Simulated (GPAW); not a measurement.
# GaS (P6_3/mmc): changed settings of a GW run in GPAW, part 2 of 2

Aim: change inputs of a GW run on GaS (P6_3/mmc) and see what moves.

GPAW 26.7.0; LDA and many-body steps on it, plane waves. Known limits of the many-body steps: not at the basis limit; no spin-orbit coupling; coarse k mesh.

So far. Step 5 (Treatment of q = 0): Against G0W0 in GPAW (3×3×1 mesh, 138 bands, screening to 50 eV, Godby-Needs plasmon pole), the gap moves by +0.043 eV. Step 6 (Fit frequency of the plasmon pole): Against G0W0 in GPAW (3×3×1 mesh, 138 bands, screening to 50 eV, Godby-Needs plasmon pole), the gap moves by −0.005 eV.

### 7. Correction for sheets without truncation

Level of this step: G0W0 on LDA, plane waves, PAW (GPAW).

run.py

```python
import json
import numpy as np
from gpaw.mpi import world
from gpaw.response.g0w0 import G0W0

gw = G0W0('full.gpw',
    filename='gw',
    kpts=[0],
    bands=(16, 20),
    ecut=50,
    nbands=138,
    integrate_gamma='sphere',
    ppa=True,
    q0_correction=True)
gw.calculate()
res = {mode: {k: v for k, v in r.items() if k != 'sigma_eskwn'}
       for mode, r in gw.all_results.items()}

if world.rank == 0:
    with open('result.json', 'w') as f:
        json.dump(res, f, default=lambda x: x.tolist())
```

On the command line:

```
$ mpirun -n 4 gpaw python run.py
```

Numbers of over 12 decimals in the logs are rounded to 6 here.

Output:

```text
Using integrator: PointIntegrator
FrequencyGridDescriptor(from 0.000+0.000j to 0.000+27.211j eV, 2 points)
Nonperiodic BCs:  [False False False]
Using integrator: PointIntegrator
FrequencyGridDescriptor(from 0.000+0.000j to 0.000+27.211j eV, 2 points)
Nonperiodic BCs:  [False False False]

--- the script ended with ---
AssertionError
```

The job ended after 12 s (4 MPI ranks of Arm Neoverse V2, shared host; peak memory 0.59 GiB).

The run stopped with an error after 12 s.

The fault put into this input: correction for sheets without truncation.

### 8. Response cutoff of 2 eV

run.py, as its differences from that of step 7:

```diff
@@ -9,7 +9,6 @@
     bands=(16, 20),
-    ecut=50,
-    nbands=138,
-    integrate_gamma='sphere',
-    ppa=True,
-    q0_correction=True)
+    ecut=2,
+    nbands=38,
+    integrate_gamma='WS',
+    ppa=True)
 gw.calculate()
```

On the command line:

```
$ mpirun -n 4 gpaw python run.py
```

Output:

```text
Using integrator: PointIntegrator
FrequencyGridDescriptor(from 0.000+0.000j to 0.000+27.211j eV, 2 points)
Nonperiodic BCs:  [False False False]
Using integrator: PointIntegrator
FrequencyGridDescriptor(from 0.000+0.000j to 0.000+27.211j eV, 2 points)
Nonperiodic BCs:  [False False False]
  ___  _ _ _
 |   || | | |
 | | || | | |
 |__ ||_____|
 |___|

BZ k-points: Symmetries present (total): 12

  [... matrices ...]
9 k-points: 3 x 3 x 1 Monkhorst-Pack grid
3 k-points in the irreducible part of the Brillouin zone
       k-points in crystal coordinates                weights
   0:     0.00000000    0.00000000    0.00000000          1/9
   1:     0.33333333    0.00000000    0.00000000          6/9
   2:     0.33333333    0.33333333    0.00000000          2/9

Distributing spins, k-points and bands (1 x 1 x 4) over 4 processes
Number of blocks: 1

Quasi particle states:
k-points (IBZ indices): [0]
Band range: (16, 20)
  [... matrices ...]
Computational parameters:
Plane wave cut-off: 2 eV
Number of bands: 38
Coulomb cutoff: None
Broadening: 0.1 eV

fxc modes: GW
Kernel: RPA
Using Godby-Needs plasmon-pole approximation:
  Fitting energy: i*E0, E0 = 1.000 Hartree
Summing all q:

Calculating screened Coulomb potential
No Coulomb truncation
FrequencyGridDescriptor(from 0.000+0.000j to 0.000+27.211j eV, 2 points)
Removing empty qpoint cache files...

Calculating chi0 body with:
    Ground state adapter containing:
    Number of spins: 1
    Number of kpoints: 9
    Number of irreducible kpoints: 3
    Number of completely occupied states: 18
    Number of partially occupied states: 18
    Occupied states memory: 7.119140625 M / cpu

    Linear response parametrization:
    q_c: [0.0, 0.0, 0.0]
    Number of frequency points: 2
    Planewave cutoff: 2.0
    Number of bands: 38
    Number of planewaves: 3
    Broadening (eta): 1e-06
    comm.size: 4
    kncomm.size: 4
    blockcomm.size: 1

    Memory estimate of potentially large arrays:
        chi0_wGG: 0.000274658 M / cpu
Integrating chi0 body.

Symmetries of q_c:
    Direct symmetries (Uq -> q): 12
    Indirect symmetries (TUq -> q): 0
In total 12 allowed symmetries.

  [... matrices ...]
3 groups of equivalent kpoints. 66.666667% reduction.

Integral kind: response function
Integrating chi0 head and wings.

Symmetries of q_c:
    Direct symmetries (Uq -> q): 12
    Indirect symmetries (TUq -> q): 0
In total 12 allowed symmetries.

  [... matrices ...]
3 groups of equivalent kpoints. 66.666667% reduction.

Integral kind: response function wings

Calculating chi0 body with:
    Ground state adapter containing:
    Number of spins: 1
    Number of kpoints: 9
    Number of irreducible kpoints: 3
    Number of completely occupied states: 18
    Number of partially occupied states: 18
    Occupied states memory: 7.119140625 M / cpu

    Linear response parametrization:
    q_c: [0.333333, 0.0, 0.0]
    Number of frequency points: 2
    Planewave cutoff: 2.0
    Number of bands: 38
    Number of planewaves: 1
    Broadening (eta): 1e-06
    comm.size: 4
    kncomm.size: 4
    blockcomm.size: 1

    Memory estimate of potentially large arrays:
        chi0_wGG: 3.0517578125e-05 M / cpu
Integrating chi0 body.

Symmetries of q_c:
    Direct symmetries (Uq -> q): 2
    Indirect symmetries (TUq -> q): 0
In total 2 allowed symmetries.

  [... matrices ...]
6 groups of equivalent kpoints. 33.333333% reduction.

Integral kind: response function

[... 1 further calls ...]

--- the script ended with ---
ValueError: zero-size array to reduction operation maximum which has no identity
```

Wall time 13 s (4 MPI ranks); peak memory 0.89 GiB.

The run stopped with an error after 13 s.

The program's words: ValueError: zero-size array to reduction operation maximum which has no identity

The fault put into this input: response cutoff of 2 eV.

### 9. Side by side

Times are wall times on 4 MPI ranks of Arm Neoverse V2, shared host, good to a factor of about two.

| run | mesh | bands | screening cutoff (eV) | DFT gap (eV) | gap on the mesh (eV) | direct (eV) | time |
| --- | --- | --- | --- | --- | --- | --- | --- |
| base | 3×3×1 | 138 | 50 | 1.426 | 2.731 | 2.731 | 9.2 s |
| low response cutoff | 3×3×1 | 138 | 20 | 1.426 | 2.555 | 2.555 | 8.2 s |
| wider window of levels | 3×3×1 | 138 | 50 | 1.426 | 2.731 | 2.731 | 11 s |
| treatment of q = 0 | 3×3×1 | 138 | 50 | 1.426 | 2.774 | 2.774 | 9.2 s |
| fit frequency of the plasmon pole | 3×3×1 | 138 | 50 | 1.426 | 2.727 | 2.727 | 9.2 s |

### 10. Results

```json
{
 "base": "2.731 eV",
 "low response cutoff": "2.555 eV",
 "wider window of levels": "2.731 eV",
 "treatment of q = 0": "2.774 eV",
 "fit frequency of the plasmon pole": "2.727 eV",
 "known limits": "not at the basis limit; no spin-orbit coupling; coarse k mesh"
}
```

What this shows: Low response cutoff: −0.176 eV against base (keys changed: ecut_chi). Wider window of levels: no change against base (keys changed: bands). Treatment of q = 0: +0.043 eV against base (keys changed: integrate_gamma). Fit frequency of the plasmon pole: −0.005 eV against base (keys changed: E0). Bands and cutoff are finite, so the gap is not at the basis limit. The miss can reach some tenths of an eV and take either sign; the mesh is an error of its own. These stock PAW sets were not made for GW; the filled d or f shell of Ga lies in the frozen core, which bears on start and correction. In the G0W0 runs levels were corrected at 1 k point alone, so a gap called «on the mesh» is the least over those, and an edge elsewhere would be missed. The 3×3×1 mesh is coarse for this cell, which bears on the long-range parts of exchange and screening. The many-body steps are scalar-relativistic: spin-orbit coupling is not in them.

[Paths, hosts, dates, memory and timing lines, banners, echoed tables and standing remarks are left out of the program output.]

[Logs are printed without paths, hosts, clocks, repeated set-up lines and the standing remarks that a program may print on its own settings, such as how far it seeks lower states.]

[Runs of the session that timed out or met a known fault of the program may be left out.]

[Hosts, paths, dates, database ids (printed as entryN), source tags and the programs' standing remarks are cut or masked in the printed files.]
